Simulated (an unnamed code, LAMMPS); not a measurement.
## Aqueous H3O+ and HSO4-, 2.1 mol of acid per kg of water at 280 K (182 atoms): cheaper and dearer calculations compared

One fixed geometry of aqueous H3O+ and HSO4-, 2.1 mol of acid per kg of water at 280 K (182 atoms) is solved on a ladder of settings. A setting counts as converged where the r.m.s. difference of forces stays under 1 % of the r.m.s. force.

Main program and level: unnamed code; Kohn-Sham DFT, PBE+D4, PAW (set soft_2), plane waves.

### Step 1. Starting point

The cell holds 182 atoms: 64 O, 2 S and 116 H. Its edges and angles: a = 12.156 Å, b = 12.156 Å, c = 12.156 Å, α = 90.0°, β = 90.0°, γ = 90.0°. 54 H2O, 2 H3O+, 2 HSO4- placed at random, at 1.11 g/cm³; overlaps pushed apart, then 10 ps at 420 K with MMFF94 bonds, angles, torsions, charges and radii (Halgren, J. Comput. Chem. 17, 490 (1996)) in harmonic and 12-6 forms; SPC/E water (Berendsen, Grigera and Straatsma, J. Phys. Chem. 91, 6269 (1987)). Snapshot after 20 ps at 280 K and fixed volume.

Limits known from the start: The network of contacts between molecules at the start is that of the classical potential that made the cell, and needn't be the one that DFT or experiment would give. The density was typed from a rule of thumb and may lie off the real one at this temperature. Sampling is at Γ alone, for a cell whose shortest periodic width is 12 Å.

### Step 2. The classical run that made the cell

A classical potential makes the cell.

This step: classical MD, MMFF94 bonds, angles, torsions, charges and radii (Halgren, J. Comput. Chem. 17, 490 (1996)) in harmonic and 12-6 forms; SPC/E water (Berendsen, Grigera and Straatsma, J. Phys. Chem. 91, 6269 (1987)) (LAMMPS 22 Jul 2025 - Update 4).

Contents of in.lmp:

```
# aqueous H3O+ and HSO4-, 2.1 mol of salt per kg of water
units real
atom_style full
boundary p p p
bond_style harmonic
angle_style harmonic
dihedral_style opls
improper_style harmonic
special_bonds lj 0 0 0.5 coul 0 0 0.75
read_data data.lmp
neigh_modify delay 0 every 1 check yes one 4000
comm_modify cutoff 12.0
timestep 0.5
thermo_style custom step time temp pe press density
thermo_modify norm yes
# push overlapping molecules apart
pair_style soft 2.6
pair_coeff * * 0.0
variable a equal ramp(1,60)
fix ad all adapt 1 pair soft a * * v_a
velocity all create 420 121442 mom yes dist gaussian
fix lim all nve/limit 0.03
fix lan all langevin 420 420 50 121443 zero yes
thermo 1000
run 3000 post no
unfix ad
pair_style lj/cut/coul/long 9.0
pair_modify mix arithmetic tail yes
pair_coeff 1 1 0.0763 3.0430   # O
pair_coeff 2 2 0.2681 3.4180   # S
pair_coeff 3 3 0.0763 3.0960   # O
pair_coeff 4 4 0.0100 1.2000   # H
pair_coeff 5 5 0.0763 3.3270   # O
pair_coeff 6 6 0.1553 3.1660   # O
# [... 20 lines left out ...]
compute msd all msd com yes
thermo 5000
fix md all nvt temp 280 280 100
run 20000 post no
print "== T280: mean square displacement over the hold $(c_msd[4]:%.2f) A^2"
unfix md
uncompute msd
write_dump all custom T280.dump id type xs ys zs modify sort id
```

The run is started by

```
$ lmp -in in.lmp -log none -nocite
```

Numbers of over 12 decimals in the logs are rounded to 6 here.

The program printed:

```text
LAMMPS (22 Jul 2025 - Update 4)
Reading data file ...
  orthogonal box = (0 0 0) to (12.15575 12.15575 12.15575)
  182 atoms
  orthogonal box = (0 0 0) to (12.15575 12.15575 12.15575)
  124 bonds
  74 angles
  6 dihedrals
   Step          Time           Temp          PotEng         Press         Density
         0   0              420            0.37169837     10008.484      1.1139997
      1000   500            372.93088      1.0229095      41426.495      1.1139997
      2000   1000           426.7395       1.0154308      40766.249      1.1139997
      3000   1500           398.64608      1.018365       50335.761      1.1139997
PPPM initialization ...
WARNING: System is not charge neutral, net charge = -0.0002
  G vector (1/distance) = 0.30574002
  grid = 8 8 8
  estimated relative force accuracy = 6.102637e-05
   Step          Time           Temp          PotEng         Press         Density
      3000   1500           398.64608     -0.18229332     37842.844      1.1139997
      3100   1550           398.64608     -6.7053113     -5189.3481      1.1139997
      3200   1600           398.64608     -7.0927601      4031.2871      1.1139997
      3300   1650           398.64608     -7.2641477      1530.4457      1.1139997
[... 2 lines left out ...]
  Stopping criterion = max iterations
  Energy initial, next-to-last, final =
    -0.182293318759784  -7.26353219876786  -7.26414770777666
  Force two-norm initial, final = 767.96806 16.99778
  Iterations, force evaluations = 300 596
   Step          Time           Temp          PotEng         Press         Density
         0   0              420           -7.2641477      1823.6552      1.1139997
      1000   500            368.41969     -6.0088774     -8322.5145      1.1139997
      2000   1000           395.33328     -5.9598876     -6196.928       1.1139997
   Step          Time           Temp          PotEng         Press         Density
      2000   1000           563.42775     -6.4756043     -9409.349       1.1139997
[... 5 lines left out ...]
   Step          Time           Temp          PotEng         Press         Density
[... 4 lines left out ...]
   Step          Time           Temp          PotEng         Press         Density
[... 2 lines left out ...]
     25000   24000          283.11824     -6.6731671      2632.7548      1.1139997
     30000   29000          294.9227      -6.687599       1327.7977      1.1139997
     35000   34000          286.2209      -6.4993335     -395.72618      1.1139997
     37000   36000          254.99459     -6.6502063      2507.4074      1.1139997
== T280: mean square displacement over the hold 19.00 A^2
```

The input also reads data.lmp (atoms, bonds and types; not printed here).

### Step 3. Plane-wave single point

This run is the reference for what follows, at a cutoff of 420 eV.

Contents of input.yaml:

```yaml
crystal:
  lattice:
    - [12.15575, 0.0, 0.0]
    - [0.0, 12.15575, 0.0]
    - [0.0, 0.0, 12.15575]
  atoms:
    - { symbol: O, position: [0.6689, 0.30528, 0.47736] }
    - { symbol: S, position: [0.74906, 0.37852, 0.55187] }
    - { symbol: O, position: [0.68315, 0.46918, 0.58865] }
    - { symbol: O, position: [0.8362, 0.41067, 0.48583] }
    - { symbol: O, position: [0.77877, 0.30175, 0.63707] }
    - { symbol: H, position: [0.72026, 0.25566, 0.44303] }
    - { symbol: O, position: [0.01932, 0.41746, 0.62571] }
    - { symbol: S, position: [0.13576, 0.37369, 0.5888] }
    - { symbol: O, position: [0.16914, 0.46274, 0.51693] }
    - { symbol: O, position: [0.09889, 0.27137, 0.53508] }
    - { symbol: O, position: [0.19, 0.3537, 0.69162] }
    - { symbol: H, position: [0.97198, 0.39955, 0.563] }
    - { symbol: O, position: [0.29814, 0.3486, 0.13552] }
    - { symbol: H, position: [0.23354, 0.38761, 0.16802] }
    - { symbol: H, position: [0.30578, 0.38674, 0.06395] }
    - { symbol: H, position: [0.364, 0.3687, 0.1785] }
    - { symbol: O, position: [0.11998, 0.65966, 0.46843] }
    - { symbol: H, position: [0.08612, 0.69135, 0.53415] }
    - { symbol: H, position: [0.15694, 0.58644, 0.48924] }
    - { symbol: H, position: [0.05438, 0.62855, 0.42779] }
    - { symbol: O, position: [0.17069, 0.6128, 0.83499] }
    - { symbol: H, position: [0.09973, 0.58927, 0.80067] }
    - { symbol: H, position: [0.23066, 0.56139, 0.81198] }
    - { symbol: O, position: [0.08925, 0.41392, 0.98107] }
    - { symbol: H, position: [0.08844, 0.33167, 0.98246] }
    - { symbol: H, position: [0.05557, 0.44049, 0.91088] }
    - { symbol: O, position: [0.64674, 0.96962, 0.56045] }
    - { symbol: H, position: [0.5771, 0.94268, 0.59497] }
    - { symbol: H, position: [0.6743, 0.03516, 0.60184] }
    - { symbol: O, position: [0.09764, 0.3896, 0.23195] }
    - { symbol: H, position: [0.10351, 0.3364, 0.29443] }
    - { symbol: H, position: [0.02105, 0.38833, 0.20196] }
    [... 144 atom lines left out ...]
    - { symbol: O, position: [0.81607, 0.68733, 0.07741] }
    - { symbol: H, position: [0.80594, 0.72732, 0.14859] }
    - { symbol: H, position: [0.8958, 0.67012, 0.06674] }
    - { symbol: O, position: [0.07608, 0.75633, 0.22235] }
    - { symbol: H, position: [0.03649, 0.77853, 0.29096] }
    - { symbol: H, position: [0.0369, 0.69302, 0.18736] }
kpoints:
  mp_grid: { grid: [1, 1, 1] }
hamiltonian:
  xc: pbe
  dispersion: d4
scf:
  occupations: { method: fixed }
output:
  forces: true
  stress: true
  populations: true
  dos:
    method: { smearing: { sigma: 0.1 } }
    de: 0.1
    projected: { site_lists: { H: [H], O: [O], S: [S] } }
  eigenvalues: true
  write_density: true
  write_potential: true
  volumetric_format: npy
  elf: true
```

The run is started by

```
$ dft run input.yaml --threads 4 --pin off --max-ram 8192MiB --backend cpu --events-out ev --progress --plain --runs-dir out
```

The program printed:

```text
Engine: dft, x86_64-unknown-linux-gnu
Pseudopotentials: kind: paw
Pseudopotential: O, paw, valence charge 6, recommended cutoff 420 eV (normal), O.paw
Pseudopotential: S, paw, valence charge 6, recommended cutoff 420 eV (normal), S.paw
Pseudopotential: H, paw, valence charge 1, recommended cutoff 420 eV (normal), H.paw
Functional definition: PBE
  parameter kappa = 0.804
  parameter beta = 0.066725
  exchange = pbe_x(kappa = kappa, mu = beta*pi^2/3)
  correlation = pbe_c(beta = beta)
Crystal: 182 atoms, lattice volume = 1796.161 Å³
Basis set: ecut = 420 eV, 35033 PW (Γ), exchange–correlation on 180×180×180 points (8 copies of the dense FFT grid, shifted against one another)
Bands: 438, of which v1, the nominal top of the filled ones, is band 256 counted from 1 (255 counted from 0)
Symmetry: 1 space group operations
Space group: P1 (ITA 1), of the structure as read, at distance tolerance 1.2e-4 Å
k-points: 1
Non-local potential: O, projectors of the file, l = 0: 2, l = 1: 2, l = 2: 1
Non-local potential: S, projectors of the file, l = 0: 2, l = 1: 2, l = 2: 2
Non-local potential: H, projectors of the file, l = 0: 2, l = 1: 1
PAW form: soft (Blöchl's): semilocal exchange-correlation on the pseudo side does not see the compensation charge
PAW one-centre angular grid: O, 110 points (default); XC on 64 Gauss nodes
PAW one-centre angular grid: S, 110 points (default); XC on 64 Gauss nodes
PAW one-centre angular grid: H, 110 points (default); XC on 64 Gauss nodes
Initial density: superposition of atomic densities (neutral atoms: chi_scale 0, normalization atom), corrected by the library's trained network
Initial wavefunctions: pseudopotential atomic-orbital guess
Functional: x = pbe(κ = 0.804, μ = 0.219515), c = pbe(β = 0.066725)
SCF iter   1: F=—  HF=-39984.632113 eV  |F-HF|=—  |Δ(HF+E_count)|=         —  Δρ=3.20e-3  dr2=2.21e-1  ethr=1.77e-3  ⟨swp⟩=5.0  Hψ=1824  notcnv=0  defer=180
preconditioner: auto → Resta (q_TF=auto, 2.213 Å⁻¹)  ε∞=2.2  [insulator: Δε(μ)=4.271 eV  Ē_g=17.876 eV  n_scr=340 (ndim 8)  ℏωp=19.7 eV  f_vac=0.272  ε∞_Penn≈2.2]
SCF iter   2: F=—  HF=-39984.513345 eV  |F-HF|=—  |Δ(HF+E_count)|=   1.19e-1  Δρ=1.56e-3  dr2=4.87e-2  ethr=4.32e-5  ⟨swp⟩=2.0  Hψ=754  notcnv=0  defer=180
SCF iter   3: F=—  HF=-39984.485626 eV  |F-HF|=—  |Δ(HF+E_count)|=   2.77e-2  Δρ=7.24e-4  dr2=1.26e-2  ethr=9.51e-6  ⟨swp⟩=2.0  Hψ=522  notcnv=0  defer=180
SCF iter   4: F=—  HF=-39984.482142 eV  |F-HF|=—  |Δ(HF+E_count)|=   3.48e-3  Δρ=2.55e-4  dr2=1.24e-3  ethr=2.46e-6  ⟨swp⟩=3.0  Hψ=515  notcnv=0  defer=180
SCF iter   5: F=—  HF=-39984.482033 eV  |F-HF|=—  |Δ(HF+E_count)|=   1.10e-4  Δρ=1.39e-4  dr2=3.00e-4  ethr=2.42e-7  ⟨swp⟩=3.0  Hψ=525  notcnv=0  defer=180
SCF iter   6: F=—  HF=-39984.481983 eV  |F-HF|=—  |Δ(HF+E_count)|=   5.00e-5  Δρ=4.37e-5  dr2=2.94e-5  ethr=5.85e-8  ⟨swp⟩=3.0  Hψ=513  notcnv=0  defer=175
SCF iter   7: F=—  HF=-39984.485186 eV  |F-HF|=—  |Δ(HF+E_count)|=   3.20e-3  Δρ=1.49e-5  dr2=3.34e-6  ethr=5.74e-9  ⟨swp⟩=2.0  Hψ=674  notcnv=0  defer=174
SCF iter   8: F=—  HF=-39984.485187 eV  |F-HF|=—  |Δ(HF+E_count)|=   8.76e-7  Δρ=6.64e-6  dr2=7.04e-7  ethr=6.52e-10  ⟨swp⟩=3.0  Hψ=582  notcnv=0  defer=174
SCF iter   9: F=-39984.485187 eV  HF=-39984.485187 eV  |F-HF|=2.58e-9  |Δ(HF+E_count)|=   1.65e-8  Δρ=1.78e-6  dr2=4.86e-8  ethr=1.95e-11  ⟨swp⟩=21.0  Hψ=4476  notcnv=0
SCF 1 converged in 9 iterations: F = -39984.485187 eV  dr2 = 4.86e-8
  greatest PAW one-centre occupation: 0.882 electrons in one spin orbital (limit 2), on the O atom at site 3 (counted from 0), in its partial waves of l = 0
WARN: The input density's exchange-correlation potential varies sharply where the density is thin. Do not read a vacuum level from v_tot or v_xc, or from such a field of the output density. On a cell that repeats whose density bears no net charge and no dipole along the vacuum's axis use v_es (v_loc + v_h of the components); [...]
SCF converged after 9 iterations
Free energy (F): -39984.485187 eV
Harris-Foulkes:  -39984.485187 eV  (|F-HF|=2.58e-9)
Internal energy: -39984.485187 eV  (E = F + TS)
E sigma→0 (E₀):  -39984.485187 eV
Fermi energy:    -1.795161 eV
--- Per-component energies (eV) ---
  E_band       = -4853.072596
  E_kinetic    = 13031.672926
  E_local      = -42864.316452  (includes V_loc(G=0)·N_el)
  E_nonlocal   = 3327.751272
  E_hartree    = 15773.311372
  E_xc         = -5907.719830
  E_vxc        = -7477.326169  (∫ρ·V_xc dr)
  E_paw        = -11417.885976  (= ΣΔE_a)
  E_vpaw       = -2417.511512  (= ΣTr[D̂ρ^β])
  E_aug_tail   = 0.027007  (compensation charges beyond the density's cutoff)
  E_ewald      = -11921.073312
  E_disp       = -6.252194  (pairwise vdW)
  E_smearing   = -0.000000  (= −TS)
  E_closure    = 0.000000  (closes the sum)
  Σ components = -39984.485187   (vs F -39984.485187, Δ=0.00e0)
--- Forces (eV/Å), atoms counted from 1 ---
  atom   1  O     -0.92517136     1.69341167     0.35891591
  atom   2  S     -3.87566826    -2.57611712     1.43409799
  atom   3  O     -0.95278712     1.29363556     0.58975898
  atom   4  O      4.20750975     0.97318510    -2.63402490
  atom   5  O      0.24916856    -0.25771389     0.29289410
  atom   6  H      0.86518016    -2.10235935    -1.24637335
  atom   7  O     -0.87484167     0.39182758     0.65829624
  atom   8  S     -3.85285669    -1.19927910    -1.73144932
  atom   9  O      1.99773038    -0.25258059    -0.39862023
  atom  10  O      1.57725196     0.34452720    -0.08897591
  atom  11  O      1.72076939     0.55210358     1.09671637
  atom  12  H     -0.77193576     0.23625296    -0.04263328
  atom  13  O     -0.60141320     0.36460126    -0.18762043
  atom  14  H     -0.95635658    -0.35283877     0.64443971
[...]
atom 181  H      0.12848843     0.08699972    -0.47110856
  atom 182  H      0.50049730     0.30138157     0.21363192
  max |Σ_I F_I| component: 9.18e-5 eV/Å
--- Stress (GPa, compression-positive) ---
       -1.038016      -0.536599      -0.194199
       -0.536599      -1.595323      -0.025215
       -0.194199      -0.025215      -0.117680
  P = ⅓ Tr σ = -0.9170 GPa (-9.170 kbar)
--- Band table (eV) ---
  k-point 0: bands = ["-26.6771", "-26.5698", "-24.1060", "-23.8259", [... 422 levels ...], "11.3369", "11.3790", "11.4137", "11.4420", "11.4784", "11.5191", "11.5966", "11.6033", "11.6411", "11.6736", "11.6977", "11.7473"]
--- Löwdin populations: 182 sites ---
  site symbol       q [e]
     0      O      6.6607
     1      S      3.4368
     2      O      6.7346
[...]
181      H      0.6196
  spilling = 0.012045 (of n_electrons = 512.000000)
```

Wall time 17 s (4 threads of Intel Xeon 6975P-C (Granite Rapids), shared host); peak memory 2.6 GiB; 64 s of CPU time.

In the SCF lines HF is the Harris–Foulkes energy and dr2 the Hartree energy of the density residual, in eV; the loop may stop once dr2 is under the threshold and the program's other checks hold. Hψ counts applications of the Hamiltonian.

The program notes that the exchange-correlation potential is rough where the density is thin.

Numbers from this run:

* free energy: -39984.4852 eV
* free energy per atom: -219.6950 eV/atom
* SCF cycles: 9
* pressure: -0.917 GPa
* r.m.s. force component: 0.6682 eV/Å
* longest force: 5.058 eV/Å
* Fermi energy: -1.795 eV
* gap (highest filled to lowest empty level): 4.155 eV
* spilling of the projection: 0.01205

The r.m.s. force component of 0.67 eV/Å and the pressure of -0.92 GPa set the scale for the differences below.

### Step 4. Functional r2SCAN+D4 (500 eV)

The meta-GGA r2SCAN uses the kinetic energy density as well as the density and its gradient. Besides, the parameters of the dispersion term change with the functional and the cutoff goes from 420 to 500 eV.

This step: Kohn-Sham DFT, r2SCAN+D4, PAW (set soft_2), plane waves (unnamed code).

input.yaml, the sections that differ from step 3:

```yaml
hamiltonian:
  xc: r2scan
  dispersion: d4
output:
  forces: true
  stress: true
  populations: true
  dos:
    method: { smearing: { sigma: 0.08 } }
    de: 0.1
    projected: { site_lists: { H: [H], O: [O], S: [S] } }
  eigenvalues: true
# crystal, kpoints, scf: as in step 3
```

The program printed:

```text
[...]
Crystal: 182 atoms, lattice volume = 1796.161 Å³
Basis set: ecut = 500 eV, 45769 PW (Γ), exchange–correlation on 360×360×360 points (64 copies of the dense FFT grid, shifted against one another)
Bands: 438, of which v1, the nominal top of the filled ones, is band 256 counted from 1 (255 counted from 0)
Symmetry: 1 space group operations
[...]
k-points: 1
[...]
SCF iter   1: F=—  HF=-40066.772907 eV  |F-HF|=—  |Δ(HF+E_count)|=         —  Δρ=6.47e-3  dr2=7.83e-1  dr2_τ=8.69e0  ethr=1.77e-3  ⟨swp⟩=5.0  Hψ=1831  notcnv=0  defer=180
[...]
SCF iter   8: F=—  HF=-40064.329288 eV  |F-HF|=—  |Δ(HF+E_count)|=   7.04e-6  Δρ=7.47e-6  dr2=9.46e-7  dr2_τ=1.25e-7  ethr=1.07e-9  ⟨swp⟩=3.0  Hψ=581  notcnv=0  defer=176
SCF iter   9: F=-40064.329289 eV  HF=-40064.329289 eV  |F-HF|=2.66e-7  |Δ(HF+E_count)|=   1.42e-6  Δρ=1.95e-6  dr2=8.03e-8  dr2_τ=7.16e-9  ethr=1.95e-11  ⟨swp⟩=16.0  Hψ=3664  notcnv=0
SCF 1 converged in 9 iterations: F = -40064.329289 eV  dr2 = 8.03e-8
[...]
SCF converged after 9 iterations
Free energy (F): -40064.329289 eV
[...]
Internal energy: -40064.329289 eV  (E = F + TS)
E sigma→0 (E₀):  -40064.329289 eV
Fermi energy:    -2.287934 eV
[...]
Σ components = -40064.329289   (vs F -40064.329289, Δ=0.00e0)
--- Forces (eV/Å), atoms counted from 1 ---
  atom   1  O     -0.27183543     1.75062030     0.50445531
  atom   2  S     -3.82892473    -2.53911321     1.43179327
  atom   3  O     -0.47637576     0.63537546     0.34572842
  atom   4  O      3.53428874     0.72459716    -2.15800224
[...]
atom 182  H      0.68337848     0.65529444     0.42480529
  max |Σ_I F_I| component: 5.46e-5 eV/Å
--- Stress (GPa, compression-positive) ---
       -3.253905      -0.549747      -0.171543
       -0.549745      -3.621605      -0.034129
       -0.171541      -0.034130      -2.367745
  P = ⅓ Tr σ = -3.0811 GPa (-30.811 kbar)
--- Band table (eV) ---
[...]
--- Löwdin populations: 182 sites ---
  site symbol       q [e]
     0      O      6.6782
     1      S      3.3832
     2      O      6.7586
[...]
181      H      0.6110
  spilling = 0.011922 (of n_electrons = 512.000000)
```

It took 36 s on 4 threads; peak memory 4.9 GiB; 2.2 min of CPU time.

Forces differ from the reference by 275 meV/Å r.m.s., 41 % of their size; the pressure by -2.2 GPa and the gap by +0.61 eV. It took 36 s and 9 cycles; the reference's time can't be set against it, since the two runs asked for unlike analyses.

(Continued in part 2 of 3.)

[Logs are printed without paths, hosts, clocks, repeated set-up lines and the standing remarks that a program may print on its own settings, such as how far it seeks lower states.]

[Hosts, paths, dates, database ids (printed as entryN), source tags and the programs' standing remarks are cut or masked in the printed files.]

[The MMFF94 radii named for the starting cell were scaled by 0.96; in molecules described by MMFF94, hydrogen bound to N, O or S took a small fixed 12-6 site in their place.]
